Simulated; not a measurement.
## The substitutional impurity Ni_Si in SiO2 (P3_121) at charge 0

Aim: the structure, spin and electronic states of Ni_Si in SiO2 (P3_121) with charge 0. The model is a cell of 72 host atoms with 1 Si taken out and 1 Ni put in.

Method: plane-wave PAW DFT, r2SCAN; relaxation and single points of a defect supercell.

## (1) The structure

The cell holds 72 atoms: 23 Si, 48 O and 1 Ni. Cell: a = 9.842 Å, b = 9.842 Å, c = 10.833 Å, α = 90.0°, β = 90.0°, γ = 120.0°. It derives from SiO2 (space group P3_121). Nearest the centre at fractional (0.266, 0.266, 0.500): Ni10 at 0.00 Å, O9 at 1.61 Å, O14 at 1.61 Å, O16 at 1.62 Å, O4 at 1.62 Å, Si30 at 3.06 Å, Si38 at 3.06 Å, Si12 at 3.06 Å.

Known beforehand: the electronic dielectric constant, (2.49, 2.49, 2.52), and the static one, (4.64, 4.64, 4.86), computed on the host (DFPT, PBEsol, on the r2SCAN cell), and a cell off the functional's own equilibrium shifts the ionic part.

The cell's shortest repeat is 9.8 Å.

The run is spin-polarised, with the moment locked to 2 μB.

## (2) Relaxation, r2SCAN

Random displacements of about 0.05 Å break the site symmetry at the start, so that the relaxation can reach a distorted minimum if there is one. Forces are taken at one point at (¼, ¼, ¼). The moment is locked at 2 μB to get this spin state; other moments, where tried, are runs of their own.

q0_M2.relax/input.yaml reads:

```yaml
crystal:
  lattice:
    - [9.84220413, 0.0, 0.0]
    - [-4.92110207, 8.52359881, 0.0]
    - [0.0, 0.0, 10.83306953]
  atoms:
    - { symbol: Si, position: [0.26551436, 0.26551436, 0.0] }
    - { symbol: Si, position: [0.0, 0.23448564, 0.33333333] }
    - { symbol: Si, position: [0.23448564, 0.0, 0.16666667] }
    - { symbol: O, position: [0.13451903, 0.2066065, 0.39229212] }
    - { symbol: O, position: [0.2933935, 0.42791253, 0.05895878] }
    - { symbol: O, position: [0.07208747, 0.36548097, 0.22562545] }
    - { symbol: O, position: [0.2066065, 0.13451903, 0.10770788] }
    - { symbol: O, position: [0.36548097, 0.07208747, 0.27437455] }
    - { symbol: O, position: [0.42791253, 0.2933935, 0.44104122] }
    - { symbol: Ni, position: [0.26551436, 0.26551436, 0.5], spin: 2.0 }
    - { symbol: Si, position: [0.0, 0.23448564, 0.83333333] }
    - { symbol: Si, position: [0.23448564, 0.0, 0.66666667] }
    - { symbol: O, position: [0.13451903, 0.2066065, 0.89229212] }
    - { symbol: O, position: [0.2933935, 0.42791253, 0.55895878] }
    - { symbol: O, position: [0.07208747, 0.36548097, 0.72562545] }
    - { symbol: O, position: [0.2066065, 0.13451903, 0.60770788] }
    - { symbol: O, position: [0.36548097, 0.07208747, 0.77437455] }
    - { symbol: O, position: [0.42791253, 0.2933935, 0.94104122] }
    - { symbol: Si, position: [0.26551436, 0.76551436, 0.0] }
    - { symbol: Si, position: [0.0, 0.73448564, 0.33333333] }
    - { symbol: Si, position: [0.23448564, 0.5, 0.16666667] }
    - { symbol: O, position: [0.13451903, 0.7066065, 0.39229212] }
    - { symbol: O, position: [0.2933935, 0.92791253, 0.05895878] }
    - { symbol: O, position: [0.07208747, 0.86548097, 0.22562545] }
    - { symbol: O, position: [0.2066065, 0.63451903, 0.10770788] }
    - { symbol: O, position: [0.36548097, 0.57208747, 0.27437455] }
    - { symbol: O, position: [0.42791253, 0.7933935, 0.44104122] }
    - { symbol: Si, position: [0.26551436, 0.76551436, 0.5] }
    - { symbol: Si, position: [0.0, 0.73448564, 0.83333333] }
    - { symbol: Si, position: [0.23448564, 0.5, 0.66666667] }
    - { symbol: O, position: [0.13451903, 0.7066065, 0.89229212] }
    - { symbol: O, position: [0.2933935, 0.92791253, 0.55895878] }
    - { symbol: O, position: [0.07208747, 0.86548097, 0.72562545] }
    - { symbol: O, position: [0.2066065, 0.63451903, 0.60770788] }
    - { symbol: O, position: [0.36548097, 0.57208747, 0.77437455] }
    - { symbol: O, position: [0.42791253, 0.7933935, 0.94104122] }
    - { symbol: Si, position: [0.76551436, 0.26551436, 0.0] }
    - { symbol: Si, position: [0.5, 0.23448564, 0.33333333] }
    - { symbol: Si, position: [0.73448564, 0.0, 0.16666667] }
    - { symbol: O, position: [0.63451903, 0.2066065, 0.39229212] }
    - { symbol: O, position: [0.7933935, 0.42791253, 0.05895878] }
    - { symbol: O, position: [0.57208747, 0.36548097, 0.22562545] }
    - { symbol: O, position: [0.7066065, 0.13451903, 0.10770788] }
    - { symbol: O, position: [0.86548097, 0.07208747, 0.27437455] }
    - { symbol: O, position: [0.92791253, 0.2933935, 0.44104122] }
    - { symbol: Si, position: [0.76551436, 0.26551436, 0.5] }
    - { symbol: Si, position: [0.5, 0.23448564, 0.83333333] }
    - { symbol: Si, position: [0.73448564, 0.0, 0.66666667] }
    - { symbol: O, position: [0.63451903, 0.2066065, 0.89229212] }
    - { symbol: O, position: [0.7933935, 0.42791253, 0.55895878] }
    - { symbol: O, position: [0.57208747, 0.36548097, 0.72562545] }
    - { symbol: O, position: [0.7066065, 0.13451903, 0.60770788] }
    - { symbol: O, position: [0.86548097, 0.07208747, 0.77437455] }
    - { symbol: O, position: [0.92791253, 0.2933935, 0.94104122] }
    - { symbol: Si, position: [0.76551436, 0.76551436, 0.0] }
    - { symbol: Si, position: [0.5, 0.73448564, 0.33333333] }
    - { symbol: Si, position: [0.73448564, 0.5, 0.16666667] }
    - { symbol: O, position: [0.63451903, 0.7066065, 0.39229212] }
    - { symbol: O, position: [0.7933935, 0.92791253, 0.05895878] }
    - { symbol: O, position: [0.57208747, 0.86548097, 0.22562545] }
    - { symbol: O, position: [0.7066065, 0.63451903, 0.10770788] }
    - { symbol: O, position: [0.86548097, 0.57208747, 0.27437455] }
    - { symbol: O, position: [0.92791253, 0.7933935, 0.44104122] }
    - { symbol: Si, position: [0.76551436, 0.76551436, 0.5] }
    - { symbol: Si, position: [0.5, 0.73448564, 0.83333333] }
    - { symbol: Si, position: [0.73448564, 0.5, 0.66666667] }
    - { symbol: O, position: [0.63451903, 0.7066065, 0.89229212] }
    - { symbol: O, position: [0.7933935, 0.92791253, 0.55895878] }
    - { symbol: O, position: [0.57208747, 0.86548097, 0.72562545] }
    - { symbol: O, position: [0.7066065, 0.63451903, 0.60770788] }
    - { symbol: O, position: [0.86548097, 0.57208747, 0.77437455] }
    - { symbol: O, position: [0.92791253, 0.7933935, 0.94104122] }
  host:
    repeats: [2, 2, 2]
    atoms:
      - { symbol: Si, position: [0.53102872, 0.53102872, 0.0] }
      - { symbol: Si, position: [0.0, 0.46897128, 0.66666667] }
      # ... 7 more atoms of the perfect host
basis:
  ecutwfc: 500
  xc_grid: 2
hamiltonian:
  xc: r2scan
  pseudopotentials: { kind: paw, paw: { folder: soft_1 } }
kpoints:
  mp_grid: { grid: [1, 1, 1], shift: [0.25, 0.25, 0.25] }
magnetization:
  spin_polarized: true
  initial_magnetization: 2
  spin_locking: { lock_magnetization: hard }
scf:
  occupations: { method: fixed }
  max_iter: 80
output:
  forces: true
  charged_corrections:
    epsilon: [2.49, 2.49, 2.52]
    static_epsilon: [4.64, 4.64, 4.86]
    defect_position: [0.265514, 0.265514, 0.5]
relax:
  f_tol: 0.02
  max_steps: 80
  random_displacement: { amplitude: 0.05, seed: 3709 }
checkpoint:
  write: "../q0_M2.relax.run"
  compress: false
  write_wavefunctions: true
  write_every: 100000
```

Launch:

```console
$ dft run input.yaml --threads 4 --pin off --max-ram 15073MiB --backend cpu --events-out ev --progress --plain --runs-dir out
```

Numbers of over 12 decimals in the logs are rounded to 6 here.

Log:

```text
[... repeated set-up lines and file paths are left out, and long positions are rounded to six places ...]
Warning: This run holds its total moment fixed (magnetization.spin_locking.lock_magnetization: hard) and mixes its density by anderson or broyden (scf.mixing.algorithm, typed or taken by auto). [...]
Engine: dft, aarch64-unknown-linux-gnu
Pseudopotentials: kind: paw
Pseudopotential: Si, paw, valence charge 4, recommended cutoff 500 eV (meta_gga), soft_1/Si.paw
Pseudopotential: O, paw, valence charge 6, recommended cutoff 500 eV (meta_gga), soft_1/O.paw
Pseudopotential: Ni, paw, valence charge 18, recommended cutoff 500 eV (meta_gga), soft_1/Ni.paw
Functional definition: r2SCAN
  parameter k0 = 0.174
  parameter k1 = 0.065
  parameter a1 = 4.9479
  exchange = r2scan_x(k0 = k0, k1 = k1, a1 = a1)
  correlation = r2scan_c
Crystal: 72 atoms, lattice volume = 908.797 Å³
Basis set: ecut = 500 eV, 23025 PW (Γ), exchange–correlation on 144×144×160 points (8 copies of the dense FFT grid, shifted against one another)
Bands: 272, of which v1, the nominal top of the filled ones, is band 199 counted from 1 (198 counted from 0)
Symmetry: 1 space group operations
k-points: 1
Non-local potential: Si, projectors of the file, l = 0: 2, l = 1: 2, l = 2: 1
Non-local potential: O, projectors of the file, l = 0: 2, l = 1: 2, l = 2: 1
Non-local potential: Ni, projectors of the file, l = 0: 3, l = 1: 2, l = 2: 3, l = 3: 1
PAW form: soft (Blöchl's): semilocal exchange-correlation on the pseudo side does not see the compensation charge
PAW frozen core: Si, regenerated for the run's functional (the file was generated under x = pbe(κ = 0.804, μ = 0.219515), c = pbe(β = 0.066725))
PAW frozen core: O, regenerated for the run's functional (the file was generated under x = pbe(κ = 0.804, μ = 0.219515), c = pbe(β = 0.066725))
PAW frozen core: Ni, regenerated for the run's functional (the file was generated under x = pbe(κ = 0.804, μ = 0.219515), c = pbe(β = 0.066725))
PAW one-centre angular grid: Si, 302 points (default); XC on 160 Gauss nodes
PAW one-centre angular grid: O, 302 points (default); XC on 160 Gauss nodes
PAW one-centre angular grid: Ni, 590 points (default); XC on 160 Gauss nodes
Initial density: superposition of atomic densities (chi_scale 0.1, normalization cell, long waves kept (reshape's long-wave potential 0.52 eV rms))
Starting moments: Σ|m| = 2 μB on 1 of 72 sites
Initial wavefunctions: pseudopotential atomic-orbital guess
Functional: x = r2scan, c = r2scan; τ floored in thin density (d = 2e-4 eV/Å³)
SCF iter   1: F=—  HF=-47959.670324 eV  |F-HF|=—  |Δ(HF+E_count)|=         —  Δρ=1.08e-1 (↑7.02e-2 ↓1.08e-1)  dr2=2.99e2  dr2_τ=3.94e0  dr2_m=8.14e0  M=2.000 μB ∫|m|=2.117 μB  β_m=1.20  ethr=3.10e-3  ⟨swp⟩=5.0  Hψ=2009  notcnv=0  defer=140
preconditioner: auto → Resta (q_TF=auto, 2.378 Å⁻¹)  ε∞=2.6  [insulator: Δε(μ)=0.018 eV  Ē_g=18.996 eV  n_scr=212 (ndim 8)  ℏωp=24.3 eV  f_vac=0.007  ε∞_Penn≈2.6]
spin=Collinear: Resta preconditioning applied to the charge; magnetization (m = ρ↑ − ρ↓) channel mixes plain (no charge-response kernel on spin).
SCF iter   2: F=—  HF=-47917.953196 eV  |F-HF|=—  |Δ(HF+E_count)|=    4.17e1  Δρ=7.56e-2 (↑3.52e-2 ↓7.56e-2)  dr2=6.60e1  dr2_τ=5.92e-1  dr2_m=9.08e0  M=2.000 μB ∫|m|=2.462 μB  β_m=1.20  ethr=3.10e-3  ⟨swp⟩=4.5  Hψ=1380  notcnv=0  defer=141  κ⁻¹=1.0e0(r=1)
SCF iter   3: F=—  HF=-47913.490591 eV  |F-HF|=—  |Δ(HF+E_count)|=    4.46e0  Δρ=2.51e-2 (↑2.37e-2 ↓2.51e-2)  dr2=1.85e1  dr2_τ=2.46e-1  dr2_m=1.73e-1  M=2.000 μB ∫|m|=2.227 μB  β_m=1.20  ethr=3.10e-3  ⟨swp⟩=5.0  Hψ=1183  notcnv=0  defer=141  κ⁻¹=5.7e-2(r=2)
SCF iter   4: F=—  HF=-47913.332774 eV  |F-HF|=—  |Δ(HF+E_count)|=   1.58e-1  Δρ=1.46e-2 (↑1.44e-2 ↓1.46e-2)  dr2=4.32e0  dr2_τ=9.55e-2  dr2_m=4.12e-2  M=2.000 μB ∫|m|=2.199 μB  β_m=1.20  ethr=3.10e-3  ⟨swp⟩=3.0  Hψ=864  notcnv=0  defer=142  κ⁻¹=1.5e-2(r=3)
SCF iter   5: F=—  HF=-47914.084047 eV  |F-HF|=—  |Δ(HF+E_count)|=   7.51e-1  Δρ=9.50e-3 (↑9.32e-3 ↓9.50e-3)  dr2=1.41e0  dr2_τ=3.23e-2  dr2_m=4.07e-3  M=2.000 μB ∫|m|=2.170 μB  β_m=1.20  ethr=1.09e-3  ⟨swp⟩=3.0  Hψ=963  notcnv=0  defer=141  κ⁻¹=1.2e-3(r=4)
SCF iter   6: F=—  HF=-47914.441892 eV  |F-HF|=—  |Δ(HF+E_count)|=   3.58e-1  Δρ=3.41e-3 (↑3.32e-3 ↓3.41e-3)  dr2=2.04e-1  dr2_τ=4.73e-3  dr2_m=1.52e-3  M=2.000 μB ∫|m|=2.167 μB  β_m=1.20  ethr=3.55e-4  ⟨swp⟩=2.5  Hψ=710  notcnv=0  defer=142  κ⁻¹=3.5e-4(r=5)
SCF iter   7: F=—  HF=-47914.511846 eV  |F-HF|=—  |Δ(HF+E_count)|=   7.00e-2  Δρ=1.16e-3 (↑9.64e-4 ↓1.16e-3)  dr2=2.63e-2  dr2_τ=4.62e-4  dr2_m=8.85e-4  M=2.000 μB ∫|m|=2.164 μB  β_m=1.20  ethr=5.12e-5  ⟨swp⟩=3.5  Hψ=812  notcnv=0  defer=142  κ⁻¹=4.2e-5(r=6)
SCF iter   8: F=—  HF=-47914.516864 eV  |F-HF|=—  |Δ(HF+E_count)|=   5.02e-3  Δρ=6.81e-4 (↑6.81e-4 ↓6.32e-4)  dr2=7.94e-3  dr2_τ=1.88e-4  dr2_m=9.24e-5  M=2.000 μB ∫|m|=2.163 μB  β_m=1.20  ethr=6.61e-6  ⟨swp⟩=3.0  Hψ=420  notcnv=0  defer=142  κ⁻¹=5.2e-6(r=7)
SCF iter   9: F=—  HF=-47914.523442 eV  |F-HF|=—  |Δ(HF+E_count)|=   6.58e-3  Δρ=4.37e-4 (↑4.37e-4 ↓2.87e-4)  dr2=1.77e-3  dr2_τ=3.25e-5  dr2_m=1.15e-4  M=2.000 μB ∫|m|=2.166 μB  β_m=1.20  ethr=1.99e-6  ⟨swp⟩=2.5  Hψ=955  notcnv=0  defer=142  κ⁻¹=1.4e-6(r=8)
[...]
relax step   3: F+E_penalty+E_count = -47919.19423847 eV  Δ(F+E_penalty+E_count) = -1.797e0 eV  max|allowed force component| = 5.817e-1 eV/Å  Δτ_max = 0.2000 Å  (15 SCF iters, dr2 threshold 1.00e-4 eV, accepted)
relax step   4: F+E_penalty+E_count = -47919.30544766 eV  Δ(F+E_penalty+E_count) = -1.112e-1 eV  max|allowed force component| = 8.443e-1 eV/Å  Δτ_max = 0.2000 Å  (9 SCF iters, dr2 threshold 2.12e-5 eV, accepted)
relax step   5: F+E_penalty+E_count = -47919.34652515 eV  Δ(F+E_penalty+E_count) = -4.108e-2 eV  max|allowed force component| = 1.277e-1 eV/Å  Δτ_max = 0.0540 Å  (8 SCF iters, dr2 threshold 4.46e-5 eV, accepted)
relax step   6: F+E_penalty+E_count = -47919.35638029 eV  Δ(F+E_penalty+E_count) = -9.855e-3 eV  max|allowed force component| = 7.278e-2 eV/Å  Δτ_max = 0.0593 Å  (13 SCF iters, dr2 threshold 1.02e-6 eV, accepted)
[...]
relax step   7: F+E_penalty+E_count = -47919.35977761 eV  Δ(F+E_penalty+E_count) = -3.397e-3 eV  max|allowed force component| = 1.863e-2 eV/Å  Δτ_max = 0.0261 Å  (12 SCF iters, accepted)
NSCF: frozen V_eff on 1 k-points
the band table was solved once a step of the walk had ended and its energy, with any forces and stress, was formed, with the checks that follow a solve (2933 applications of the Hamiltonian). They found nothing against the state; [...]
iter 1 solved again at ethr=1.70e-12 eV; its pass at ethr=3.10e-3 eV (dr2=6.78e-9 eV) is discarded
SCF iter   1: F=—  HF=-47919.359777 eV  |F-HF|=—  |Δ(HF+E_count)|=         —  Δρ=1.21e-6 (↑1.21e-6 ↓9.69e-7)  dr2=6.76e-9  dr2_τ=2.95e-10  dr2_m=5.62e-9  M=2.000 μB ∫|m|=2.251 μB  β_m=1.20  ethr=1.70e-12  ⟨swp⟩=2.0  Hψ=1894  notcnv=0
SCF iter   2: F=-47919.359778 eV  HF=-47919.359778 eV  |F-HF|=1.32e-7  |Δ(HF+E_count)|=   6.44e-8  Δρ=1.09e-6 (↑1.09e-6 ↓9.03e-7)  dr2=5.42e-9  dr2_τ=2.37e-10  dr2_m=4.85e-9  M=2.000 μB ∫|m|=2.251 μB  ethr=1.70e-12  ⟨swp⟩=3.0  Hψ=1347  notcnv=0
SCF 8 converged in 2 iterations: F = -47919.359778 eV  dr2 = 5.42e-9
NSCF: frozen V_eff on 1 k-points
the band table was solved once a step of the walk had ended and its energy, with any forces and stress, was formed, with the checks that follow a solve (1901 applications of the Hamiltonian). They found nothing against the state; [...]
SCF converged after 2 iterations
Stability not checked: this state was not tested for a lower state beside it, because the mixer in use, unlike msr1, does not test its closes by its own steps (another_mixer; see scf.mixing.algorithm and scf.lower_state_search)
Magnetization: 2.0000 μB (200.0000 up, 198.0000 down)
Absolute magnetization: 2.2612 μB (∫|ρ↑−ρ↓|, with the PAW one-centre terms)
Spin contamination: 0.0732 ħ² per cell (⟨S²⟩ above its minimum at these occupations)
Per-site moments (μB) at R_I (Å): [(3.424105655305748e-6, 0.665911), (0.00182426, 0.666372), (1.63757780627238e-5, 0.664258), [... 69 left out ...]
Free energy (F): -47919.359778 eV
Harris-Foulkes:  -47919.359778 eV  (|F-HF|=1.32e-7)
Internal energy: -47919.359778 eV  (E = F + TS)
E sigma→0 (E₀):  -47919.359778 eV
Fermi energy:    2.643501 (↑ 2.391101, ↓ 2.643501) eV
--- Per-component energies (eV) ---
  E_band       = -2502.929204
  E_kinetic    = 9672.420291
  E_local      = -29000.222739  (includes V_loc(G=0)·N_el)
  E_nonlocal   = 2853.246252
  E_hartree    = 11383.367832
  E_xc         = -4772.852045
  E_vxc        = -6324.995791  (∫ρ·V_xc dr)
  E_paw        = -21538.552070  (= ΣΔE_a)
  E_vpaw       = -2867.227465  (= ΣTr[D̂ρ^β])
  E_aug_tail   = 0.013983  (compensation charges beyond the density's cutoff)
  E_vtau       = 397.100389  (kinetic-family band-sum trace: ∫τ·v_τ [+ j·A + Jᵃ·Aᵃ] dr)
  E_ewald      = -16513.190078
  E_core_change = -3.591203  (= ΣΔE_core)
  E_smearing   = -0.000000  (= −TS)
  E_closure    = 0.000000  (closes the sum)
  Σ components = -47919.359778   (vs F -47919.359778, Δ=0.00e0)
--- Forces (eV/Å), atoms counted from 1 ---
  atom   1  Si    -0.00608982    -0.01126783    -0.00066624
  atom   2  Si     0.00405367    -0.00443013    -0.00313880
  [... 1 atom left out ...]
  atom   4  O      0.00434903    -0.01601213     0.00084701
  [... 4 atoms left out ...]
  atom   9  O      0.01073067    -0.00704014    -0.01818847
  atom  10  Ni     0.00124820     0.00281369     0.00218570
  [... 1 atom left out ...]
  atom  12  Si    -0.00562773     0.00091722     0.00361281
  [... 1 atom left out ...]
  atom  14  O     -0.01130987     0.00502739     0.01720308
  [... 1 atom left out ...]
  atom  16  O     -0.01562908    -0.00422614    -0.00247425
  [... 13 atoms left out ...]
  atom  30  Si     0.00654615    -0.00278502    -0.01804902
  [... 1 atom left out ...]
  atom  32  O     -0.00147306    -0.00222264     0.00069849
  [... 5 atoms left out ...]
  atom  38  Si    -0.00612906     0.00470190     0.01863938
  [... 34 atoms left out ...]
  max |Σ_I F_I| component: 6.03e-4 eV/Å
--- Band table (eV) ---
  k-point 0 ↑: bands = ["-106.9266", "-65.7547", "-65.7277", "-65.7124", [... 264 left out ...] "14.9654", "15.0304", "15.0950", "15.1188"]
  k-point 0 ↓: bands = ["-104.4220", "-63.6592", "-63.4745", "-62.8137", [... 264 left out ...] "14.9826", "15.0576", "15.1070", "15.1285"]
--- Relaxed structure (7 steps of the walk, 7 accepted, 0 SCFs on fresh bases) ---
  F+E_penalty+E_count = -47919.35977761 eV   max|allowed force component| = 1.863e-2 eV/Å
  atoms:
    - { symbol: Si, position: [0.268459, 0.268089, 0.000305] }
    - { symbol: Si, position: [0.006032, 0.236095, 0.327951] }
    [... 1 atom left out ...]
    - { symbol: O, position: [0.152295, 0.210913, 0.366451] }
    [... 4 atoms left out ...]
    - { symbol: O, position: [0.441571, 0.269892, 0.456430] }
    - { symbol: Ni, position: [0.269629, 0.269230, 0.500306] }
    [... 1 atom left out ...]
    - { symbol: Si, position: [0.236440, 0.005658, 0.672650] }
    [... 1 atom left out ...]
    - { symbol: O, position: [0.270347, 0.441210, 0.544189] }
    [... 1 atom left out ...]
    - { symbol: O, position: [0.211189, 0.151886, 0.634163] }
    [... 13 atoms left out ...]
    - { symbol: Si, position: [0.226453, 0.505740, 0.667530] }
    [... 1 atom left out ...]
    - { symbol: O, position: [0.286629, 0.936441, 0.556701] }
    [... 5 atoms left out ...]
    - { symbol: Si, position: [0.506037, 0.226013, 0.333041] }
    [... 34 atoms left out ...]
```

Run time: 8.8 min. Hardware: 4 threads of Arm Neoverse V1, shared host; peak memory 3.7 GiB.

Step by step:

| step | energy less that of the first step (eV) | largest force component (eV/Å) |
| --- | --- | --- |
| 1 | 0.0000 | 7.0560 |
| 2 | -2.8527 | 3.5171 |
| 3 | -4.6499 | 0.5817 |
| 4 | -4.7611 | 0.8443 |
| 5 | -4.8022 | 0.1277 |
| 6 | -4.8121 | 0.0728 |
| 7 | -4.8155 | 0.0186 |

The atoms that moved most (Å, from the sites as typed, ahead of the random displacement, the mean shift of all atoms taken out):

| atom | dx | dy | dz | length |
| --- | --- | --- | --- | --- |
| O9 | 0.246 | -0.201 | 0.163 | 0.357 |
| O14 | -0.296 | 0.113 | -0.163 | 0.356 |
| O16 | -0.044 | 0.148 | 0.283 | 0.323 |
| O4 | 0.150 | 0.036 | -0.283 | 0.322 |
| O40 | 0.149 | -0.020 | -0.099 | 0.180 |
| O34 | -0.092 | 0.120 | 0.098 | 0.180 |
| O32 | -0.112 | 0.072 | -0.028 | 0.136 |
| O45 | 0.119 | -0.061 | 0.028 | 0.136 |

The largest force component ends at 0.0186 eV/Å, within the tolerance of 0.02 eV/Å. The energy fell by 4.82 eV, counted from the randomly displaced start.

Neighbours of Ni10 at the end:

| atom | distance (Å) |
| --- | --- |
| O9 | 1.755 |
| O14 | 1.755 |
| O4 | 1.762 |
| O16 | 1.762 |
| Si12 | 3.078 |
| Si2 | 3.079 |
| Si38 | 3.141 |
| Si30 | 3.142 |

(Part 1 of 2 ends here.)

[Logs are printed without paths, hosts, clocks, repeated set-up lines and the standing remarks that a program may print on its own settings, such as how far it seeks lower states.]

[Hosts, paths, dates, database ids (printed as entryN), source tags and the programs' standing remarks are cut or masked in the printed files.]

[A defect's name tells the site on which it was built; relaxed atoms can leave that site.]

[For some hosts the program warned that the k-mesh of the response run may be too coarse for force constants and the static dielectric constant; such warnings are not shown here.]
